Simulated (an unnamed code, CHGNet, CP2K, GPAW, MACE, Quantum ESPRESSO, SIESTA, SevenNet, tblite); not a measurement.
# SIESTA on Pnnm (COD entry) AlH3, size series (24 atoms): settings against a plane-wave reference

Wanted: SIESTA inputs and outputs for Pnnm (COD entry) AlH3, size series (24 atoms), checked against a plane-wave reference.

Program: SIESTA 5.4.2. Level of theory: the method is named at each step. Results are calculated unless marked as measured.

## (1) Set-up

The cell holds 24 atoms: 6 Al and 18 H. Its edges and angles: a = 5.381 Å, b = 7.356 Å, c = 5.775 Å, α = 90.0°, β = 90.0°, γ = 90.0°. It derives from AlH3 (Pnnm (measured, COD)), repeated 1×1×1. Pnnm (COD entry) AlH3 (cell 5.381, 7.356, 5.775, 90, 90, 90), 1 x 1 x 1 conventional cells; ideal positions. Then every atom was moved at random, 0.05 Å r.m.s. a Cartesian component (hydrogen 0.6 of that).

The yardstick, on the same geometry:

```
method                                           : Kohn-Sham DFT, PBE, SSSP efficiency 1.3.0 pseudopotentials, plane waves (Quantum ESPRESSO 7.5); sssp-pbe-1.3.0-efficiency, cutoffs 45/360 Ry, Γ point
r.m.s. force component                           : 0.6999 eV/Å
longest force                                    : 2.885 eV/Å
pressure                                         : 0.183 GPa
gap (highest filled to lowest empty level) : 3.67 eV
time                                             : 18 s on 1 thread of Arm Neoverse V2, shared host
CPU time                                         : 18 s
```

## (2) PBE, DZP, shift 0.01 Ry, mesh 300 Ry

Method: Kohn-Sham DFT, PBE, PseudoDojo 0.4.1 norm-conserving pseudopotentials (converted to PSML), numerical atomic orbitals (DZP), diagonalisation.

The .psml files are PseudoDojo norm-conserving potentials that we converted to this format, checked against plane waves on the same files for H, C, O, Si, Ge and Ca alone.

input.fdf reads:

```
SystemLabel cell
NumberOfAtoms 24
NumberOfSpecies 2
%block ChemicalSpeciesLabel
  1 13 Al
  2 1 H
%endblock ChemicalSpeciesLabel
LatticeConstant 1.0 Ang
%block LatticeVectors
  5.38060 0.00000 0.00000
  0.00000 7.35550 0.00000
  0.00000 0.00000 5.77510
%endblock LatticeVectors
PAO.BasisSize DZP
PAO.EnergyShift 0.01 Ry
XC.Functional GGA
XC.Authors PBE
MeshCutoff 300 Ry
%block kgrid_Monkhorst_Pack
  1 0 0 0.0
  0 1 0 0.0
  0 0 1 0.0
%endblock kgrid_Monkhorst_Pack
SolutionMethod diagon
OccupationFunction FD
ElectronicTemperature 580 K
SCF.Mixer.Method Pulay
SCF.Mixer.Weight 0.15
SCF.Mixer.History 8
SCF.Mix Hamiltonian
MaxSCFIterations 300
SCF.DM.Tolerance 1e-04
SCF.H.Tolerance 1.0e-3 eV
WriteForces T
Write.HirshfeldPop T
Write.VoronoiPop T
Write.DM F
Write.H F
XML.Write F
AtomicCoordinatesFormat Fractional
%block AtomicCoordinatesAndAtomicSpecies
  0.00569 0.99489 0.50800 1
  0.50171 0.50667 0.01047 1
  0.79400 0.09167 0.99180 1
  0.19264 0.90584 0.98875 1
  0.70472 0.58280 0.51063 1
  0.29282 0.42897 0.50006 1
  0.99988 0.49979 0.50379 2
  0.50363 0.00103 0.00718 2
  0.76011 0.07593 0.32101 2
  0.23839 0.92382 0.30964 2
  0.74316 0.57601 0.18912 2
  0.25688 0.42325 0.18480 2
  0.24000 0.92172 0.69273 2
  0.75530 0.07288 0.68345 2
  0.25641 0.42374 0.80676 2
  0.74666 0.57743 0.81264 2
  0.10158 0.13464 0.99527 2
  0.89254 0.87705 0.00556 2
  0.40573 0.62762 0.49518 2
  0.58658 0.37465 0.50066 2
  0.62338 0.27666 0.00462 2
  0.38028 0.72319 0.00359 2
  0.87890 0.76949 0.50449 2
  0.12122 0.22797 0.50049 2
%endblock AtomicCoordinatesAndAtomicSpecies
```

Launch:

```sh
$ OMP_NUM_THREADS=1 siesta < input.fdf > output.txt
```

What it wrote:

```text
Version         : 5.4.2
reinit: System Name:
reinit: System Label: cell
initatom: Reading input for the pseudopotentials and atomic orbitals ----------
Species number:   1 Atomic number:   13 Label: Al
Species number:   2 Atomic number:    1 Label: H
Ground state valence configuration (from tables):   3s02  3p01  3d00  4f00
Ground state valence configuration (from tables):   1s01  2p00  3d00  4f00
---- Processing specs for species: Al
GGA--PBE XC_GGA_X_PBE--XC_GGA_C_PBE pb
---- Processing specs for species: H
GGA--PBE XC_GGA_X_PBE--XC_GGA_C_PBE pb
Al pseudopotential only contains V_ls up to l=2 -- lmxkb reset.
H pseudopotential only contains V_ls up to l=1 -- lmxkb reset.
Using PAO.SplitTailNorm
%block ChemicalSpeciesLabel
    1   13 Al                      # Species index, atomic number, species label
    2    1 H                       # Species index, atomic number, species label
%endblock ChemicalSpeciesLabel
%block PAO.Basis                 # Define Basis set
Al                    2                    # Species label, number of l-shells
 n=3   0   2                         # n, l, Nzeta
   6.130      4.449
   1.000      1.000
 n=3   1   2 P   1                   # n, l, Nzeta, Polarization, NzetaPol
   7.969      5.883
   1.000      1.000
H                     1                    # Species label, number of l-shells
 n=1   0   2 P   1                   # n, l, Nzeta, Polarization, NzetaPol
   5.233      3.529
   1.000      1.000
%endblock PAO.Basis
coor:   Atomic-coordinates input format  =     Fractional
siesta: System type = bulk
initatomlists: Number of atoms, orbitals, and projectors:     24   168   198
siesta: ******************** Simulation parameters ****************************
Total number of electrons:    36.000000
Total ionic charge:    36.000000
 Kpoints in:            1 . Kpoints trimmed:            1
siesta: k-grid: Number of k-points = 1
siesta: k-points from Monkhorst-Pack grid
siesta: k-cutoff (effective) =     2.690 Ang
siesta: k-point supercell and displacements
siesta: k-grid:     1     0     0      0.000
siesta: k-grid:     0     1     0      0.000
siesta: k-grid:     0     0     1      0.000
                     ====================================
                        Single-point calculation
                     ====================================
outcell: Unit cell vectors (Ang):
        5.380600    0.000000    0.000000
        0.000000    7.355500    0.000000
        0.000000    0.000000    5.775100
outcell: Cell vector modules (Ang)   :    5.380600    7.355500    5.775100
outcell: Cell angles (23,13,12) (deg):     90.0000     90.0000     90.0000
outcell: Cell volume (Ang**3)        :    228.5612
Gamma-point calculation with interaction between periodic images
Gamma-point calculation with interaction between periodic images
Some features might not work optimally:
Some features might not work optimally:
e.g. DM initialization from atomic data
e.g. DM initialization from atomic data
new_DM -- step:     1
Initializing Density Matrix...
Attempting to read DM from file... Failed...
DM filled with atomic data:
InitMesh: MESH = 60 x 80 x 64 = 307200
InitMesh: Mesh cutoff (required, used) =   300.000   326.932 Ry
stepf: Fermi-Dirac step function
        iscf     Eharris(eV)        E_KS(eV)     FreeEng(eV)     dDmax    Ef(eV) dHmax(eV)
   scf:    1     -672.002347     -660.293083     -660.293083  1.920945 -5.351919  2.639002
   scf:    2     -661.328376     -660.823413     -660.823413  0.015071 -5.271752  1.952322
   scf:    3     -662.146764     -661.596060     -661.596060  0.046456 -5.018426  0.611398
   scf:    4     -661.652191     -661.635457     -661.635457  0.014740 -4.866278  0.183828
   scf:    5     -661.637441     -661.638088     -661.638088  0.004099 -4.878237  0.073830
   scf:    6     -661.640770     -661.639698     -661.639698  0.003786 -4.864642  0.019666
   scf:    7     -661.639893     -661.639811     -661.639811  0.000928 -4.863546  0.004921
   scf:    8     -661.639783     -661.639800     -661.639800  0.000235 -4.863375  0.008993
   scf:    9     -661.639825     -661.639817     -661.639817  0.000325 -4.862698  0.000634
   scf:   10     -661.639817     -661.639817     -661.639817  0.000051 -4.862754  0.000242
SCF Convergence by DM+H criterion
max |DM_out - DM_in|         :     0.0000506288
max |H_out - H_in|      (eV) :     0.0002418025
SCF cycle converged after 10 iterations
Using DM_out to compute the final energy and forces
siesta: E_KS(eV) =             -661.6398
siesta: E_KS - E_eggbox =      -661.6398
siesta: Atomic forces (eV/Ang):
     1   -0.447184    0.628127   -0.799356
     2   -0.139449   -0.621765   -0.430976
     3   -1.303988    0.439826    0.530610
     4    2.160847    0.464075    0.847333
     5    1.854239    0.609948   -0.245338
     6   -2.198443   -2.171233    0.034997
     7   -0.258125    0.092018   -0.036812
     8   -0.498729   -0.268607   -0.092989
     9    0.740128   -0.097304   -0.739961
    10   -0.614293   -0.080258   -0.604765
    11   -0.564473    0.040786    0.648061
    12    0.653471    0.135544    0.538497
[...]
20    0.823275   -1.007106   -0.015516
    21    0.495682    0.557619   -0.054701
    22   -0.766490    0.063141   -0.055031
    23   -0.602927    0.428412    0.003307
    24    0.817282   -0.195782    0.036790
----------------------------------------
   Tot    0.000809   -0.001359   -0.001183
----------------------------------------
   Max    2.198443
   Res    0.728415    sqrt( Sum f_i^2 / 3N )
----------------------------------------
   Max    2.198443    constrained
Stress tensor Voigt[x,y,z,yz,xz,xy] (kbar):      -61.95      -47.74       56.08        1.30        1.50        8.21
(Free)E + p*V (eV/cell)     -659.0904
Target enthalpy (eV/cell)     -661.6398
siesta: Program's energy decomposition (eV):
siesta: Ebs     =      -370.544989
siesta: Eions   =      1422.423816
siesta: Ena     =       694.033317
siesta: Ekin    =       415.861526
siesta: Enl     =        11.376981
siesta: DEna    =       -17.230851
siesta: DUscf   =         6.717926
siesta: Ex      =      -314.500993
siesta: Ec      =       -35.473908
siesta: Exc     =      -349.974901
siesta: Eharris =      -661.639817
siesta: Etot    =      -661.639817
siesta: FreeEng =      -661.639817
siesta: Final energy (eV):
siesta:  Band Struct. =    -370.544989
siesta:       Kinetic =     415.861526
siesta:       Hartree =     103.270956
siesta:         Exch. =    -314.500993
siesta:         Corr. =     -35.473908
siesta:   Exch.-corr. =    -349.974901
siesta:  Ion-electron =    -592.576362
siesta:       Ion-ion =    -238.221037
siesta:         Total =    -661.639817
siesta:         Fermi =      -4.862754
siesta: Stress tensor (static) (eV/Ang**3):
siesta:    -0.038665    0.005122    0.000934
siesta:     0.005122   -0.029797    0.000810
siesta:     0.000934    0.000810    0.034999
siesta: Cell volume =        228.561152 Ang**3
siesta: Pressure (static):
siesta:                Solid            Molecule  Units
siesta:           0.00012148          0.00004609  Ry/Bohr**3
siesta:           0.01115424          0.00423150  eV/Ang**3
siesta:          17.87105902          6.77960757  kBar
    Orbital volume contribution        =          11.742150 eV
    (Free)E + p_basis*V_orbitals       =        -649.897668 eV
    (Free)Eharris+ p_basis*V_orbitals  =        -649.897668 eV
Hirshfeld Atomic Populations:
Atom #   charge [q] valence [e]  Species
     1     0.322434    2.677566  Al
     2     0.334524    2.665476  Al
     3     0.262428    2.737572  Al
     4     0.298794    2.701206  Al
     5     0.282622    2.717378  Al
     6     0.257626    2.742374  Al
     7    -0.098720    1.098720  H
     8    -0.104133    1.104133  H
     9    -0.100015    1.100015  H
    10    -0.097144    1.097144  H
    11    -0.090640    1.090640  H
    12    -0.088345    1.088345  H
    13    -0.084638    1.084638  H
    14    -0.087664    1.087664  H
    15    -0.094737    1.094737  H
    16    -0.089618    1.089618  H
    17    -0.084091    1.084091  H
    18    -0.088048    1.088048  H
[...]
--------------------
 Total     0.000003
Voronoi Atomic Populations:
Atom #   charge [q] valence [e]  Species
     1     0.334480    2.665520  Al
     2     0.339002    2.660998  Al
     3     0.292509    2.707491  Al
     4     0.314311    2.685689  Al
     5     0.295069    2.704931  Al
     6     0.280786    2.719214  Al
[...]
20    -0.084295    1.084295  H
    21    -0.109787    1.109787  H
    22    -0.102527    1.102527  H
    23    -0.111116    1.111116  H
    24    -0.125457    1.125457  H
--------------------
 Total     0.000003
```

Banners, paths, timers and routine set-up lines are dropped from the logs unmarked, and long logs keep their key lines alone; longer cuts are marked.

Compared with the plane-wave run:

* r.m.s. force component: 0.7284 eV/Å
* r.m.s. difference of force components: 56.36 meV/Å
* longest difference of force vectors: 205.2 meV/Å
* force difference over r.m.s. force: 8.053 %
* slope of forces against the reference's: 1.038
* correlation of force components: 0.9977
* gap (highest filled to lowest empty level): 3.631 eV
* gap difference: -0.0388 eV
* pressure: 1.787 GPa
* pressure difference: 1.604 GPa

Length of the force difference by element (eV/Å):

```
element  atoms   mean  most
     Al      6   0.11  0.21
      H     18  0.068  0.16
```

Levels nearest the highest filled one (eV from it): -3.56, -3.41, -2.79, -2.59, -2.57, -2.48, -1.71, -1.29, -0.96, -0.74, -0.46, 0.00, 3.63, 3.74, 4.27, 5.01, 5.31, 5.50, 6.45, 6.55, 6.79, 7.67, 8.09, 8.54.

The surroundings of Al6, which bears the longest force, nearest first, numbered as they follow in the input and with coordinates relative to it.

```
atom      x      y      z  distance (Å)  bonds  Hirshfeld charge (e)     Fx     Fy  Fz (eV/Å)
 Al6   0.00   0.00   0.00          0.00      6                  0.26  -2.20  -2.17       0.04
 H19   0.61   1.46  -0.03          1.58      2                 -0.09  -0.33   1.78       0.00
 H20   1.58  -0.40   0.00          1.63      2                 -0.09   0.82  -1.01      -0.02
  H7  -1.58   0.52   0.02          1.66      2                 -0.10  -0.26   0.09      -0.04
 H24  -0.92  -1.48   0.00          1.74      2                 -0.12   0.82  -0.20       0.04
 H15  -0.20  -0.04   1.77          1.78      2                 -0.09   0.88   0.25      -0.13
 H12  -0.19  -0.04  -1.82          1.83      2                 -0.09   0.65   0.14       0.54
 Al5   2.22   1.13   0.06          2.49      6                  0.28   1.85   0.61      -0.25
 Al2   1.12   0.57  -2.83          3.10      6                  0.33  -0.14  -0.62      -0.43
 H11   2.42   1.08  -1.80          3.20      2                 -0.09  -0.56   0.04       0.65
 Al2   1.12   0.57   2.95          3.21      6                  0.33  -0.14  -0.62      -0.43
 H16   2.44   1.09   1.81          3.23      2                 -0.09  -0.77  -0.08      -0.24
```

Forces lie 8.1 % from the reference's.

## (3) PBE, SZP, shift 0.01 Ry, mesh 300 Ry

Method: Kohn-Sham DFT, PBE, PseudoDojo 0.4.1 norm-conserving pseudopotentials (converted to PSML), numerical atomic orbitals (SZP), diagonalisation.

input.fdf, as its differences from that of step 2:

```diff
@@ -13,3 +13,3 @@
 %endblock LatticeVectors
-PAO.BasisSize DZP
+PAO.BasisSize SZP
 PAO.EnergyShift 0.01 Ry
```

What it wrote:

```text
Version         : 5.4.2
reinit: System Name:
reinit: System Label: cell
initatom: Reading input for the pseudopotentials and atomic orbitals ----------
Species number:   1 Atomic number:   13 Label: Al
Species number:   2 Atomic number:    1 Label: H
Ground state valence configuration (from tables):   3s02  3p01  3d00  4f00
Ground state valence configuration (from tables):   1s01  2p00  3d00  4f00
---- Processing specs for species: Al
GGA--PBE XC_GGA_X_PBE--XC_GGA_C_PBE pb
---- Processing specs for species: H
GGA--PBE XC_GGA_X_PBE--XC_GGA_C_PBE pb
[... lines left out ...]
stepf: Fermi-Dirac step function
        iscf     Eharris(eV)        E_KS(eV)     FreeEng(eV)     dDmax    Ef(eV) dHmax(eV)
[... lines left out ...]
SCF Convergence by DM+H criterion
[... lines left out ...]
SCF cycle converged after 10 iterations
[... lines left out ...]
   Max    2.632934
[... lines left out ...]
   Max    2.632934    constrained
Stress tensor Voigt[x,y,z,yz,xz,xy] (kbar):     -100.49      -60.40       51.68        1.96        1.46        8.04
[... lines left out ...]
siesta: FreeEng =      -654.926377
[... lines left out ...]
siesta:       Ion-ion =    -238.221037
siesta:         Total =    -654.926377
siesta:         Fermi =      -5.627804
siesta: Stress tensor (static) (eV/Ang**3):
siesta:    -0.062722    0.005018    0.000913
siesta:     0.005018   -0.037700    0.001225
siesta:     0.000913    0.001225    0.032259
siesta: Cell volume =        228.561152 Ang**3
siesta: Pressure (static):
siesta:                Solid            Molecule  Units
siesta:           0.00024746          0.00024880  Ry/Bohr**3
siesta:           0.02272096          0.02284337  eV/Ang**3
siesta:          36.40298489         36.59910589  kBar
    Orbital volume contribution        =           9.773152 eV
    (Free)E + p_basis*V_orbitals       =        -645.153224 eV
    (Free)Eharris+ p_basis*V_orbitals  =        -645.153224 eV
Hirshfeld Atomic Populations:
Atom #   charge [q] valence [e]  Species
     1     0.317209    2.682791  Al
     2     0.328462    2.671538  Al
     3     0.253307    2.746693  Al
[...]
7    -0.095144    1.095144  H
     8    -0.103256    1.103256  H
     9    -0.100012    1.100012  H
[...]
--------------------
 Total    -0.000009
Voronoi Atomic Populations:
Atom #   charge [q] valence [e]  Species
[...]
5     0.355474    2.644526  Al
     6     0.340264    2.659736  Al
[...]
23    -0.139869    1.139869  H
    24    -0.156633    1.156633  H
--------------------
 Total    -0.000009
```

Numbers from this run, and their distance from the reference:

* r.m.s. force component: 0.8272 eV/Å
* r.m.s. difference of force components: 268.1 meV/Å
* longest difference of force vectors: 816.3 meV/Å
* force difference over r.m.s. force: 38.31 %
* slope of forces against the reference's: 1.125
* correlation of force components: 0.9519
* gap (highest filled to lowest empty level): 3.501 eV
* gap difference: -0.1692 eV
* pressure: 3.64 GPa
* pressure difference: 3.457 GPa

This is a coarse setting, run to see what it loses.

Against the first run (8.1 %), the force difference from the reference is 38 %, with 126 basis functions against 168: the smaller basis costs accuracy.

## (4) LDA, DZP, shift 0.01 Ry, mesh 300 Ry

Method: Kohn-Sham DFT, LDA, PseudoDojo 0.4.1 norm-conserving pseudopotentials (converted to PSML), numerical atomic orbitals (DZP), diagonalisation.

The pseudopotential files are exchanged too: the .psml files are now those for LDA.

input.fdf, as its differences from that of step 3:

```diff
@@ -13,6 +13,6 @@
 %endblock LatticeVectors
-PAO.BasisSize SZP
+PAO.BasisSize DZP
 PAO.EnergyShift 0.01 Ry
-XC.Functional GGA
-XC.Authors PBE
+XC.Functional LDA
+XC.Authors PW92
 MeshCutoff 300 Ry
```

What it wrote:

```text
Version         : 5.4.2
reinit: System Name:
reinit: System Label: cell
initatom: Reading input for the pseudopotentials and atomic orbitals ----------
Species number:   1 Atomic number:   13 Label: Al
Species number:   2 Atomic number:    1 Label: H
Ground state valence configuration (from tables):   3s02  3p01  3d00  4f00
[... lines left out ...]
        iscf     Eharris(eV)        E_KS(eV)     FreeEng(eV)     dDmax    Ef(eV) dHmax(eV)
[... lines left out ...]
SCF Convergence by DM+H criterion
[... lines left out ...]
SCF cycle converged after 10 iterations
[... lines left out ...]
   Max    2.108258
[... lines left out ...]
   Max    2.108258    constrained
Stress tensor Voigt[x,y,z,yz,xz,xy] (kbar):      -48.69      -21.88       82.98        1.34        1.54        7.59
[... lines left out ...]
siesta: FreeEng =      -664.667394
[... lines left out ...]
siesta:         Fermi =      -6.036378
[... lines left out ...]
siesta:          -0.00258205         -0.00796185  eV/Ang**3
siesta:          -4.13690346        -12.75628860  kBar
    Orbital volume contribution        =          11.888129 eV
    (Free)E + p_basis*V_orbitals       =        -652.779266 eV
    (Free)Eharris+ p_basis*V_orbitals  =        -652.779266 eV
Hirshfeld Atomic Populations:
Atom #   charge [q] valence [e]  Species
     1     0.304497    2.695503  Al
     2     0.316070    2.683930  Al
     3     0.240833    2.759167  Al
[...]
7    -0.090345    1.090345  H
     8    -0.094810    1.094810  H
     9    -0.091873    1.091873  H
[...]
--------------------
 Total     0.000003
Voronoi Atomic Populations:
Atom #   charge [q] valence [e]  Species
[...]
5     0.286201    2.713799  Al
     6     0.272570    2.727430  Al
[...]
23    -0.110459    1.110459  H
    24    -0.123119    1.123119  H
--------------------
 Total     0.000003
```

Against the reference:

```
r.m.s. force component                           : 0.6922 eV/Å
r.m.s. difference of force components            : 69.2 meV/Å
longest difference of force vectors              : 190.3 meV/Å
force difference over r.m.s. force               : 9.888 %
slope of forces against the reference's          : 0.9842
correlation of force components                  : 0.9951
gap (highest filled to lowest empty level) : 3.31 eV
gap difference                                   : -0.36 eV
pressure                                         : -0.4137 GPa
pressure difference                              : -0.5967 GPa
```

Against the first run (8.1 %), the force difference from the reference is 9.9 %; the model has changed, so this is no error of the program alone.

[end of part 1 of 2]

[Also dropped from logs without a mark: logging warnings of Python, and SIESTA's first energy breakdown and zero terms.]

[Logs are printed without paths, hosts, clocks, repeated set-up lines and the standing remarks that a program may print on its own settings, such as how far it seeks lower states.]

[Hosts, paths, dates, database ids (printed as entryN), source tags and the programs' standing remarks are cut or masked in the printed files.]
